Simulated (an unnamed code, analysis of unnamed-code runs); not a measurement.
# H_i (bond centre, by O) in Ga2O3 (R-3c), charge 0

How does the lattice of Ga2O3 (R-3c) respond to H_i (bond centre, by O) at charge 0, and which states lie at the filling edge? The model is a cell of 80 host atoms with 1 H put in.

Program: the unnamed code. Level of theory: plane-wave PAW DFT, PBE; relaxation and single points of a defect supercell. Results are calculated unless marked as measured.

### 1. The starting structure

The cell holds 81 atoms: 32 Ga, 48 O and 1 H. Cell: a = 10.798 Å, b = 10.798 Å, c = 10.798 Å, α = 55.9°, β = 55.9°, γ = 55.9°. It derives from Ga2O3 (space group R-3c). Nearest the centre at fractional (0.526, 0.352, 0.451): H81 at 0.00 Å, Ga1 at 0.98 Å, O48 at 0.98 Å, O15 at 2.25 Å, O47 at 2.32 Å, O29 at 2.37 Å, O20 at 2.37 Å, Ga53 at 2.39 Å.

Coordinates:

```xyz
81
Lattice="5.0580 2.9202 9.0826 -5.0580 2.9202 9.0826 0.0000 -5.8404 9.0826" Properties=species:S:1:pos:R:3 pbc="T T T"
Ga    0.0000    0.0000   11.6599
Ga    0.0000    0.0000    8.7760
Ga    0.0000    0.0000    1.9640
Ga    0.0000    0.0000    4.8480
O     0.7665    1.5925    5.6766
O     0.9959   -1.4601    5.6766
O    -1.7624   -0.1324    5.6766
O    -0.7665   -1.5925    7.9473
O     1.7624    0.1324    7.9473
O    -0.9959    1.4601    7.9473
Ga    0.0000   -2.9202   16.2012
Ga    0.0000   -2.9202   13.3173
Ga    0.0000   -2.9202    6.5053
Ga    0.0000   -2.9202    9.3893
O     0.7665   -1.3277   10.2179
O     0.9959   -4.3803   10.2179
O    -1.7624   -3.0526   10.2179
O    -0.7665   -4.5127   12.4886
O     1.7624   -2.7878   12.4886
O    -0.9959   -1.4601   12.4886
Ga   -2.5290    1.4601   16.2012
Ga   -2.5290    1.4601   13.3173
Ga   -2.5290    1.4601    6.5053
Ga   -2.5290    1.4601    9.3893
O    -1.7624    3.0526   10.2179
O    -1.5331    0.0000   10.2179
O    -4.2914    1.3277   10.2179
O    -3.2955   -0.1324   12.4886
O    -0.7665    1.5925   12.4886
O    -3.5249    2.9202   12.4886
Ga   -2.5290   -1.4601   20.7425
Ga   -2.5290   -1.4601   17.8586
Ga   -2.5290   -1.4601   11.0466
Ga   -2.5290   -1.4601   13.9306
O    -1.7624    0.1324   14.7593
O    -1.5331   -2.9202   14.7593
O    -4.2914   -1.5925   14.7593
O    -3.2955   -3.0526   17.0299
O    -0.7665   -1.3277   17.0299
O    -3.5249    0.0000   17.0299
Ga    2.5290    1.4601   16.2012
Ga    2.5290    1.4601   13.3173
Ga    2.5290    1.4601    6.5053
Ga    2.5290    1.4601    9.3893
O     3.2955    3.0526   10.2179
O     3.5249    0.0000   10.2179
O     0.7665    1.3277   10.2179
O     1.7624   -0.1324   12.4886
O     4.2914    1.5925   12.4886
O     1.5331    2.9202   12.4886
Ga    2.5290   -1.4601   20.7425
Ga    2.5290   -1.4601   17.8586
Ga    2.5290   -1.4601   11.0466
Ga    2.5290   -1.4601   13.9306
O     3.2955    0.1324   14.7593
O     3.5249   -2.9202   14.7593
O     0.7665   -1.5925   14.7593
O     1.7624   -3.0526   17.0299
O     4.2914   -1.3277   17.0299
O     1.5331    0.0000   17.0299
Ga    0.0000    2.9202   20.7425
Ga    0.0000    2.9202   17.8586
Ga    0.0000    2.9202   11.0466
Ga    0.0000    2.9202   13.9306
O     0.7665    4.5127   14.7593
O     0.9959    1.4601   14.7593
O    -1.7624    2.7878   14.7593
O    -0.7665    1.3277   17.0299
O     1.7624    3.0526   17.0299
O    -0.9959    4.3803   17.0299
Ga    0.0000    0.0000   25.2838
Ga    0.0000    0.0000   22.3999
Ga    0.0000    0.0000   15.5879
Ga    0.0000    0.0000   18.4719
O     0.7665    1.5925   19.3006
O     0.9959   -1.4601   19.3006
O    -1.7624   -0.1324   19.3006
O    -0.7665   -1.5925   21.5712
O     1.7624    0.1324   21.5712
O    -0.9959    1.4601   21.5712
H     0.8811   -0.0661   12.0725
```

Known beforehand: the electronic dielectric constant, (4.48, 4.48, 4.34), and the static one, (13.08, 13.08, 18.82), from a response run on this crystal (DFPT, PBEsol) at that run's own cell.

The cell's shortest repeat is 10.1 Å.

Spin is on, and the cell's moment is fixed at 1 μB.

### 2. Relaxation, PBE

Each atom starts 0.05 Å or so off its site in a random direction. Forces are taken at the zone centre alone. The electron count is odd, so at least one spin is unpaired; this run locks the moment at 1 μB.

The input, q0_M1.relax_smeared/input.yaml:

```yaml
crystal:
  lattice:
    - [2.52897545, 1.46010467, 4.54130801]
    - [-2.52897545, 1.46010467, 4.54130801]
    - [0.0, -2.92020929, 4.54130802]
  atoms:
    - { symbol: Ga, position: [0.85584135, 0.85584135, 0.85584135] }
    - { symbol: Ga, position: [0.64415865, 0.64415865, 0.64415865] }
    - { symbol: Ga, position: [0.14415865, 0.14415865, 0.14415865] }
    - { symbol: Ga, position: [0.35584135, 0.35584135, 0.35584135] }
    - { symbol: O, position: [0.75, 0.44690031, 0.05309969] }
    - { symbol: O, position: [0.44690031, 0.05309969, 0.75] }
    - { symbol: O, position: [0.05309969, 0.75, 0.44690031] }
    - { symbol: O, position: [0.25, 0.55309969, 0.94690031] }
    - { symbol: O, position: [0.94690031, 0.25, 0.55309969] }
    - { symbol: O, position: [0.55309969, 0.94690031, 0.25] }
  supercell: [2, 2, 2]
  defects:
    - { interstitial: { symbol: H, position: [0.526396, 0.352188, 0.450605] } }
basis:
  ecutwfc: 420
  xc_grid: 2
hamiltonian:
  xc: pbe
  pseudopotentials: { kind: paw, paw: { folder: soft_1 } }
kpoints:
  mp_grid: { grid: [1, 1, 1] }
magnetization:
  spin_polarized: true
  initial_magnetization: 1
  spin_locking: { lock_magnetization: hard }
scf:
  occupations: { method: fermi_dirac, width: 0.01 }
  max_iter: 80
output:
  forces: true
  charged_corrections:
    epsilon: [4.48, 4.48, 4.34]
    static_epsilon: [13.08, 13.08, 18.82]
relax:
  f_tol: 0.01
  max_steps: 80
  random_displacement: { amplitude: 0.05, seed: 1951 }
checkpoint:
  write: "../q0_M1.relax_smeared.run"
  compress: false
  write_wavefunctions: true
  write_every: 100000
```

Command:

```bash
dft run input.yaml --threads 4 --pin off --max-ram 11304MiB --backend cpu --events-out ev --progress --plain --runs-dir out
```

Numbers of over 12 decimals in the logs are rounded to 6 here.

The program printed:

```text
[... repeated set-up lines and file paths are left out, and long positions are rounded to six places ...]
Engine: dft, aarch64-unknown-linux-gnu
Pseudopotentials: kind: paw
Pseudopotential: Ga, paw, valence charge 13, recommended cutoff 420 eV (normal), soft_1/Ga.paw
Pseudopotential: O, paw, valence charge 6, recommended cutoff 420 eV (normal), soft_1/O.paw
Pseudopotential: H, paw, valence charge 1, recommended cutoff 420 eV (normal), soft_1/H.paw
Functional definition: PBE
  parameter kappa = 0.804
  parameter beta = 0.066725
  exchange = pbe_x(kappa = kappa, mu = beta*pi^2/3)
  correlation = pbe_c(beta = beta)
Crystal: 81 atoms, lattice volume = 804.916 Å³
Basis set: ecut = 420 eV, 15679 PW (Γ), exchange–correlation on 150×150×150 points (8 copies of the dense FFT grid, shifted against one another)
Bands: 434, of which v1, the nominal top of the filled ones, is band 353 counted from 1 (352 counted from 0)
Symmetry: 1 space group operations
k-points: 1
Non-local potential: Ga, projectors of the file, l = 0: 2, l = 1: 2, l = 2: 3, l = 3: 1
Non-local potential: O, projectors of the file, l = 0: 2, l = 1: 2, l = 2: 1
Non-local potential: H, projectors of the file, l = 0: 2, l = 1: 1
PAW form: soft (Blöchl's): semilocal exchange-correlation on the pseudo side does not see the compensation charge
PAW one-centre angular grid: Ga, 590 points (default); XC on 64 Gauss nodes
PAW one-centre angular grid: O, 110 points (default); XC on 64 Gauss nodes
PAW one-centre angular grid: H, 110 points (default); XC on 64 Gauss nodes
Initial density: superposition of atomic densities (chi_scale 0.1, normalization cell, long waves kept (reshape's long-wave potential 0.08 eV rms))
Starting moments: Σ|m| = 1 μB on 81 of 81 sites
Initial wavefunctions: pseudopotential atomic-orbital guess
Functional: x = pbe(κ = 0.804, μ = 0.219515), c = pbe(β = 0.066725)
SCF iter   1: F=—  HF=-148338.859395 eV  |F-HF|=—  |Δ(HF+E_count)|=         —  Δρ=6.26e-2 (↑5.95e-2 ↓6.26e-2)  dr2=5.33e1  dr2_m=2.46e-2  M=1.000 μB ∫|m|=1.114 μB  β_m=0.30  ethr=3.10e-3  ⟨swp⟩=6.0  Hψ=3194  notcnv=0  defer=2
preconditioner: auto → Resta (q_TF=auto, 2.669 Å⁻¹)  ε∞=4.4  [insulator: Δε(μ)=1.795 eV  Ē_g=18.903 eV  σ=0.010 eV  W_gap=1.00  n_scr=276 (ndim 8)  ℏωp=34.8 eV  f_vac=0.000  D(μ)=0.00/eV (n_scr^D=0)  ε∞_Penn≈4.4]
spin=Collinear: Resta preconditioning applied to the charge; magnetization (m = ρ↑ − ρ↓) channel mixes plain (no charge-response kernel on spin).
SCF iter   2: F=—  HF=-148329.203558 eV  |F-HF|=—  |Δ(HF+E_count)|=    9.66e0  Δρ=4.17e-2 (↑3.95e-2 ↓4.17e-2)  dr2=2.35e1  dr2_m=1.32e-2  M=1.000 μB ∫|m|=1.123 μB  β_m=0.58  ethr=3.10e-3  ⟨swp⟩=3.0  Hψ=1544  notcnv=0  defer=153
SCF iter   3: F=—  HF=-148321.137607 eV  |F-HF|=—  |Δ(HF+E_count)|=    8.07e0  Δρ=7.70e-3 (↑7.38e-3 ↓7.70e-3)  dr2=1.24e0  dr2_m=3.07e-4  M=1.000 μB ∫|m|=1.162 μB  β_m=0.59  ethr=3.10e-3  ⟨swp⟩=3.0  Hψ=1020  notcnv=0  defer=153
SCF iter   4: F=—  HF=-148320.882102 eV  |F-HF|=—  |Δ(HF+E_count)|=   2.56e-1  Δρ=2.23e-3 (↑2.23e-3 ↓2.22e-3)  dr2=1.41e-1  dr2_m=8.01e-5  M=1.000 μB ∫|m|=1.183 μB  β_m=0.76  ethr=1.75e-4  ⟨swp⟩=2.0  Hψ=1619  notcnv=0  defer=153
SCF iter   5: F=—  HF=-148321.003918 eV  |F-HF|=—  |Δ(HF+E_count)|=   1.22e-1  Δρ=1.31e-3 (↑1.31e-3 ↓1.29e-3)  dr2=4.00e-2  dr2_m=6.54e-6  M=1.000 μB ∫|m|=1.188 μB  β_m=0.81  ethr=2.00e-5  ⟨swp⟩=3.5  Hψ=1439  notcnv=0  defer=153
SCF iter   6: F=—  HF=-148321.016712 eV  |F-HF|=—  |Δ(HF+E_count)|=   1.28e-2  Δρ=2.60e-4 (↑2.60e-4 ↓2.55e-4)  dr2=2.07e-3  dr2_m=2.03e-6  M=1.000 μB ∫|m|=1.190 μB  β_m=0.87  ethr=5.67e-6  ⟨swp⟩=3.0  Hψ=1432  notcnv=0  defer=153
SCF iter   7: F=—  HF=-148321.018846 eV  |F-HF|=—  |Δ(HF+E_count)|=   2.13e-3  Δρ=2.07e-4 (↑2.07e-4 ↓1.94e-4)  dr2=1.04e-3  dr2_m=2.53e-6  M=1.000 μB ∫|m|=1.189 μB  β_m=0.76  ethr=2.93e-7  ⟨swp⟩=2.5  Hψ=1666  notcnv=0  defer=153
SCF iter   8: F=—  HF=-148321.018851 eV  |F-HF|=—  |Δ(HF+E_count)|=   4.87e-6  Δρ=4.16e-5 (↑4.11e-5 ↓4.16e-5)  dr2=5.45e-5  dr2_m=1.78e-8  M=1.000 μB ∫|m|=1.190 μB  β_m=0.86  ethr=1.47e-7  ⟨swp⟩=2.0  Hψ=1423  notcnv=0  defer=153
SCF iter   9: F=—  HF=-148321.018898 eV  |F-HF|=—  |Δ(HF+E_count)|=   4.71e-5  Δρ=3.31e-5 (↑3.31e-5 ↓3.20e-5)  dr2=2.63e-5  dr2_m=2.74e-8  M=1.000 μB ∫|m|=1.190 μB  β_m=0.73  ethr=7.73e-9  ⟨swp⟩=2.0  Hψ=1420  notcnv=0  defer=153
SCF iter  10: F=-148321.018896 eV  HF=-148321.018896 eV  |F-HF|=6.38e-7  |Δ(HF+E_count)|=   1.89e-6  Δρ=9.50e-6 (↑9.50e-6 ↓9.34e-6)  dr2=2.40e-6  dr2_m=1.06e-9  M=1.000 μB ∫|m|=1.189 μB  ethr=3.55e-10  ⟨swp⟩=3.0  Hψ=2935  notcnv=0
SCF 1 converged in 10 iterations: F = -148321.018896 eV  dr2 = 2.40e-6
  greatest PAW one-centre occupation: 0.998 electrons in one spin orbital (limit 2), on the Ga atom at site 13 (counted from 0), in its partial waves of l = 2
relax step   1: F+E_penalty+E_count = -148321.01889640 eV  Δ(F+E_penalty+E_count) = +0.000e0 eV  max|allowed force component| = 3.685e1 eV/Å  Δτ_max = 0.0000 Å  (10 SCF iters, dr2 threshold 2.50e-6 eV, accepted)
[... the SCF cycles and remarks between the steps are left out from here to the last step ...]
relax step   2: F+E_penalty+E_count = -148328.11251360 eV  Δ(F+E_penalty+E_count) = -7.094e0 eV  max|allowed force component| = 1.475e1 eV/Å  Δτ_max = 0.1389 Å  (6 SCF iters, dr2 threshold 1.00e-4 eV, accepted)
relax step   3: F+E_penalty+E_count = -148330.75403138 eV  Δ(F+E_penalty+E_count) = -2.642e0 eV  max|allowed force component| = 5.780e0 eV/Å  Δτ_max = 0.1677 Å  (6 SCF iters, dr2 threshold 1.00e-4 eV, accepted)
relax step   4: F+E_penalty+E_count = -148331.79502098 eV  Δ(F+E_penalty+E_count) = -1.041e0 eV  max|allowed force component| = 2.090e0 eV/Å  Δτ_max = 0.2000 Å  (6 SCF iters, dr2 threshold 1.00e-4 eV, accepted)
relax step   5: F+E_penalty+E_count = -148332.21109898 eV  Δ(F+E_penalty+E_count) = -4.161e-1 eV  max|allowed force component| = 1.047e0 eV/Å  Δτ_max = 0.1955 Å  (6 SCF iters, dr2 threshold 1.00e-4 eV, accepted)
relax step   6: F+E_penalty+E_count = -148332.40663057 eV  Δ(F+E_penalty+E_count) = -1.955e-1 eV  max|allowed force component| = 8.108e-1 eV/Å  Δτ_max = 0.2000 Å  (6 SCF iters, dr2 threshold 1.00e-4 eV, accepted)
relax step   7: F+E_penalty+E_count = -148332.59917981 eV  Δ(F+E_penalty+E_count) = -1.925e-1 eV  max|allowed force component| = 7.209e-1 eV/Å  Δτ_max = 0.2000 Å  (5 SCF iters, dr2 threshold 1.00e-4 eV, accepted)
relax step   8: F+E_penalty+E_count = -148332.81128405 eV  Δ(F+E_penalty+E_count) = -2.121e-1 eV  max|allowed force component| = 7.762e-1 eV/Å  Δτ_max = 0.2000 Å  (6 SCF iters, dr2 threshold 1.00e-4 eV, accepted)
relax step   9: F+E_penalty+E_count = -148333.00945850 eV  Δ(F+E_penalty+E_count) = -1.982e-1 eV  max|allowed force component| = 8.393e-1 eV/Å  Δτ_max = 0.2000 Å  (6 SCF iters, dr2 threshold 1.00e-4 eV, accepted)
relax step  10: F+E_penalty+E_count = -148333.11185405 eV  Δ(F+E_penalty+E_count) = -1.024e-1 eV  max|allowed force component| = 3.718e-1 eV/Å  Δτ_max = 0.2000 Å  (6 SCF iters, dr2 threshold 1.00e-4 eV, accepted)
relax step  11: F+E_penalty+E_count = -148333.11984260 eV  Δ(F+E_penalty+E_count) = -7.989e-3 eV  max|allowed force component| = 2.167e-1 eV/Å  Δτ_max = 0.2000 Å  (6 SCF iters, dr2 threshold 2.71e-5 eV, accepted)
relax step  12: F+E_penalty+E_count = -148333.12772152 eV  Δ(F+E_penalty+E_count) = -7.879e-3 eV  max|allowed force component| = 4.605e-1 eV/Å  Δτ_max = 0.0611 Å  (6 SCF iters, dr2 threshold 9.21e-6 eV, accepted)
relax step  13: F+E_penalty+E_count = -148333.13574842 eV  Δ(F+E_penalty+E_count) = -8.027e-3 eV  max|allowed force component| = 3.131e-1 eV/Å  Δτ_max = 0.0576 Å  (5 SCF iters, dr2 threshold 7.20e-5 eV, accepted)
relax step  14: F+E_penalty+E_count = -148333.13887530 eV  Δ(F+E_penalty+E_count) = -3.127e-3 eV  max|allowed force component| = 6.727e-2 eV/Å  Δτ_max = 0.0535 Å  (4 SCF iters, dr2 threshold 4.53e-5 eV, accepted)
relax step  15: F+E_penalty+E_count = -148333.13986984 eV  Δ(F+E_penalty+E_count) = -9.945e-4 eV  max|allowed force component| = 8.349e-3 eV/Å  Δτ_max = 0.0093 Å  (6 SCF iters, dr2 threshold 2.83e-7 eV, accepted)
iter 1 solved again at ethr=2.16e-11 eV; its pass at ethr=3.10e-3 eV (dr2=1.52e-7 eV) is discarded
SCF iter   1: F=—  HF=-148333.139870 eV  |F-HF|=—  |Δ(HF+E_count)|=         —  Δρ=2.95e-6 (↑2.90e-6 ↓2.95e-6)  dr2=1.52e-7  dr2_m=2.72e-11  M=1.000 μB ∫|m|=1.189 μB  β_m=0.30  ethr=2.16e-11  ⟨swp⟩=1.0  Hψ=2414  notcnv=0  defer=151
SCF iter   2: F=-148333.139870 eV  HF=-148333.139870 eV  |F-HF|=1.84e-8  |Δ(HF+E_count)|=   1.43e-8  Δρ=1.99e-6 (↑1.95e-6 ↓1.99e-6)  dr2=7.47e-8  dr2_m=1.61e-11  M=1.000 μB ∫|m|=1.189 μB  ethr=1.42e-11  ⟨swp⟩=1.5  Hψ=2260  notcnv=0
SCF 16 converged in 2 iterations: F = -148333.139870 eV  dr2 = 7.47e-8
relax step  16: F+E_penalty+E_count = -148333.13986987 eV  Δ(F+E_penalty+E_count) = -2.832e-8 eV  max|allowed force component| = 8.389e-3 eV/Å  Δτ_max = 0.0000 Å  (2 SCF iters, accepted)
NSCF: frozen V_eff on 1 k-points
the band table was solved once a step of the walk had ended and its energy, with any forces and stress, was formed, with the checks that follow a solve (3066 applications of the Hamiltonian). They found nothing against the state; [...]
SCF converged after 2 iterations
Magnetization: 1.0000 μB (353.0000 up, 352.0000 down)
Absolute magnetization: 1.0435 μB (∫|ρ↑−ρ↓|, with the PAW one-centre terms)
Spin contamination: 0.0001 ħ² per cell (⟨S²⟩ above its minimum at these occupations)
Per-site moments (μB) at R_I (Å): [(0.00592743, 0.803339), (0.0066044, 0.796225), (0.00640027, 0.803499), [... 78 left out ...]
Free energy (F): -148333.139870 eV
Harris-Foulkes:  -148333.139870 eV  (|F-HF|=1.84e-8)
Internal energy: -148333.139870 eV  (E = F + TS)
E sigma→0 (E₀):  -148333.139870 eV
Fermi energy:    10.965895 (↑ 12.468233, ↓ 9.737292) eV
--- Per-component energies (eV) ---
  E_band       = -311.774327
  E_kinetic    = 11713.682071
  E_local      = -52378.026614  (includes V_loc(G=0)·N_el)
  E_nonlocal   = -260.090627
  E_hartree    = 31209.993007
  E_xc         = -5425.313924
  E_vxc        = -6142.421626  (∫ρ·V_xc dr)
  E_paw        = -71863.516746  (= ΣΔE_a)
  E_vpaw       = -15664.934176  (= ΣTr[D̂ρ^β])
  E_aug_tail   = 0.029095  (compensation charges beyond the density's cutoff)
  E_ewald      = -61329.896133
  E_smearing   = -0.000000  (= −TS)
  E_closure    = -0.000000  (closes the sum)
  Σ components = -148333.139870   (vs F -148333.139870, Δ=0.00e0)
--- Forces (eV/Å), atoms counted from 1 ---
  atom   1  Ga     0.00180511    -0.00204879    -0.00543697
  atom   2  Ga    -0.00043945     0.00083531    -0.00153998
  [... 12 atoms left out ...]
  atom  15  O     -0.00024019     0.00023146    -0.00035269
  [... 4 atoms left out ...]
  atom  20  O     -0.00076941    -0.00184462    -0.00104771
  [... 8 atoms left out ...]
  atom  29  O     -0.00047956     0.00205142    -0.00097396
  [... 12 atoms left out ...]
  atom  42  Ga     0.00805458     0.00405821    -0.00240853
  [... 4 atoms left out ...]
  atom  47  O      0.00001417     0.00011531    -0.00008677
  atom  48  O     -0.00317645     0.00224557    -0.00790983
  [... 4 atoms left out ...]
  atom  53  Ga    -0.00212909     0.00028349     0.00186553
  atom  54  Ga    -0.00042283    -0.00417753     0.00687851
  [... 26 atoms left out ...]
  atom  81  H     -0.00579971    -0.00445038     0.00839040
  max |Σ_I F_I| component: 1.11e-4 eV/Å
--- Band table (eV) ---
  k-point 0 ↑: bands = ["-10.7467", "-9.9998", "-9.3481", "-9.2897", [... 426 left out ...] "20.2025", "20.2377", "20.3170", "20.4032"]
  k-point 0 ↓: bands = ["-10.7347", "-9.9867", "-9.3355", "-9.2774", [... 426 left out ...] "20.2378", "20.2728", "20.3505", "20.4374"]
--- Relaxed structure (16 steps of the walk, 16 accepted, 0 SCFs on fresh bases) ---
  F+E_penalty+E_count = -148333.13986987 eV   max|allowed force component| = 8.389e-3 eV/Å
  atoms:
    - { symbol: Ga, position: [0.411048, 0.437504, 0.417016] }
    - { symbol: Ga, position: [0.318446, 0.319585, 0.319457] }
    [... 12 atoms left out ...]
    - { symbol: O, position: [0.373911, 0.223949, 0.525463] }
    [... 4 atoms left out ...]
    - { symbol: O, position: [0.276416, 0.473543, 0.620990] }
    [... 8 atoms left out ...]
    - { symbol: O, position: [0.469413, 0.627466, 0.274244] }
    [... 12 atoms left out ...]
    - { symbol: Ga, position: [0.832043, 0.326293, 0.313303] }
    [... 4 atoms left out ...]
    - { symbol: O, position: [0.522243, 0.377633, 0.220120] }
    - { symbol: O, position: [0.616441, 0.303580, 0.460654] }
    [... 4 atoms left out ...]
    - { symbol: Ga, position: [0.564506, 0.067183, 0.579398] }
    - { symbol: Ga, position: [0.689865, 0.161029, 0.692506] }
    [... 26 atoms left out ...]
    - { symbol: H, position: [0.576602, 0.364363, 0.527318] }
```

Wall time 4.6 min (4 threads of Arm Neoverse V2, shared host); peak memory 2.4 GiB.

Relaxation path:

```csv
step,energy less that of the first step (eV),largest force component (eV/Å)
1,0.0000,36.8489
2,-7.0936,14.7504
3,-9.7351,5.7803
4,-10.7761,2.0901
5,-11.1922,1.0469
6,-11.3877,0.8108
7,-11.5803,0.7209
8,-11.7924,0.7762
9,-11.9906,0.8393
10,-12.0930,0.3718
11,-12.1009,0.2167
12,-12.1088,0.4605
13,-12.1169,0.3131
14,-12.1200,0.0673
15,-12.1210,0.0083
16,-12.1210,0.0084
```

The atoms that moved most (Å, from the sites as typed, ahead of the random displacement, the mean shift of all atoms taken out):

```csv
atom,dx,dy,dz,length
H81,0.195,-0.263,1.260,1.302
O48,-0.177,0.132,0.048,0.226
Ga1,-0.131,0.045,-0.168,0.218
Ga54,0.149,-0.097,0.084,0.197
O57,0.061,0.102,-0.124,0.172
Ga42,0.032,0.096,0.046,0.111
O56,0.048,-0.076,0.027,0.094
O46,-0.065,-0.012,0.064,0.092
```

The largest force component ends at 0.0084 eV/Å, within the tolerance of 0.01 eV/Å. The energy fell by 12.12 eV, counted from the randomly displaced start.

Neighbours of H81 at the end:

```csv
atom,distance (Å)
O48,1.000
O57,1.763
Ga54,2.130
Ga1,2.233
O66,2.312
Ga42,2.399
O20,2.508
Ga73,2.547
```

[end of part 1 of 2]

[Logs are printed without paths, hosts, clocks, repeated set-up lines and the standing remarks that a program may print on its own settings, such as how far it seeks lower states.]

[Hosts, paths, dates, database ids (printed as entryN), source tags and the programs' standing remarks are cut or masked in the printed files.]

[A defect's name tells the site on which it was built; relaxed atoms can leave that site.]

[For some hosts the program warned that the k-mesh of the response run may be too coarse for force constants and the static dielectric constant; such warnings are not shown here.]
